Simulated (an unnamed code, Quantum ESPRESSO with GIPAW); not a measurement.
# CaF2: reducing one 43Ca shielding tensor by hand

A GIPAW calculation (PBEsol, plane-wave PAW, Quantum ESPRESSO with GIPAW in a patched development version; no macroscopic shape term) gives this shielding tensor, in ppm and Cartesian axes, for one Ca site of CaF2 (atom 1; CaF7; site symmetry m):

```
   1076.12        0.00        0.00
      0.00     1119.61       -6.89
      0.00       -8.01     1125.49
```

The cell is the Pmc2_1 form of a database entry, atoms relaxed, static and at 0 K.

Shifts follow from reference lines fitted to measured solids with this functional and these files. 43Ca: δ = (1116 − σ) / 1.218, zero at aqueous Ca2+, fitted to 5 measured values, from CaCl2, CaCrO4, Ca(OH)2, CaSO4·2H2O and CaO, with a scatter of 6.0 ppm r.m.s., with σ taken with the shape term of a sphere (7.3 ppm here). Kinds of site that fitted badly were split off after the misses were seen, so the scatter is that of the points kept.

**Task.** Find the isotropic shielding, the principal values, span and skew, and the reduced anisotropy and asymmetry, and turn them into shifts.

1. The isotropic value is a third of the trace: (1076.12 + 1119.61 + 1125.49) / 3 = 1107.1 ppm.

2. Line positions depend to first order on the symmetric part alone, (σ + σᵀ)/2. The antisymmetric part, at most 0.6 ppm here, drops out. Less the isotropic value, the symmetric part is

```
    -30.95        0.00        0.00
      0.00       12.54       -7.45
      0.00       -7.45       18.42
```

3. For this traceless matrix D, let p = tr(D²)/6 = 260.9 and q = det(D)/2 = -2714. With φ = arccos(q / p^(3/2)) / 3 = 43.37°, the eigenvalues are 2√p cos(φ + 120°·m): 23.5, 7.5 and -31.0. So σ11 = 1076.1, σ22 = 1114.5 and σ33 = 1130.6 ppm.

4. Span Ω = σ33 − σ11 = 54.4 ppm. Skew κ = 3(σ_iso − σ22)/Ω = -0.41.

5. In the Haeberlen order, zz is the value farthest from σ_iso (1076.1), yy the nearest (1114.5). The reduced anisotropy is σ_zz − σ_iso = -31.0 ppm and η = (σ_yy − σ_xx)/(σ_zz − σ_iso) = 0.52.

6. On the shift scale δ = (1116 − σ − 7.3) / 1.218: δ_iso = 1.4 ppm, δ11 = 26.8, δ22 = -4.7, δ33 = -17.9 ppm. From the shielding alone, a static powder pattern of a rigid site has its edges at δ11 and δ33 and its peak at δ22; the quadrupolar coupling of this nucleus reshapes it and can swamp it. The line's scatter, 6.0 ppm, is the least error to expect on δ_iso. The slope was fitted to isotropic values, so its use on principal values is an assumption. The sphere's term is a rough estimate taken as isotropic; its anisotropy can move the principal values by a few ppm, most in hexagonal and trigonal cells, where this build's susceptibility is unreliable.

Wall times in the study that this comes from, which may hold more runs than are used here (PBEsol, CaF2, 6 atoms, k-mesh 5×4×3, cutoff 55 Ry), all on 4 MPI ranks of Intel Xeon Platinum 8375C at 2.90GHz (Ice Lake), shared host:

| program | run | wall time |
| --- | --- | --- |
| Quantum ESPRESSO's pw.x | SCF | 30 s |
| Quantum ESPRESSO's gipaw.x | NMR shieldings | 3.5 min |

Each time is that of one step. Some steps read the files of earlier runs, which need not all be listed here.

[Banner, clock, file and message-heading lines were taken out of the pw.x and gipaw.x logs.]

[Logs are printed without paths, hosts, clocks, repeated set-up lines and the standing remarks that a program may print on its own settings, such as how far it seeks lower states.]

[Hosts, paths, dates, database ids (printed as entryN), source tags and the programs' standing remarks are cut or masked in the printed files.]

[This study's Quantum ESPRESSO runs used a patched development version (8.0dev).]
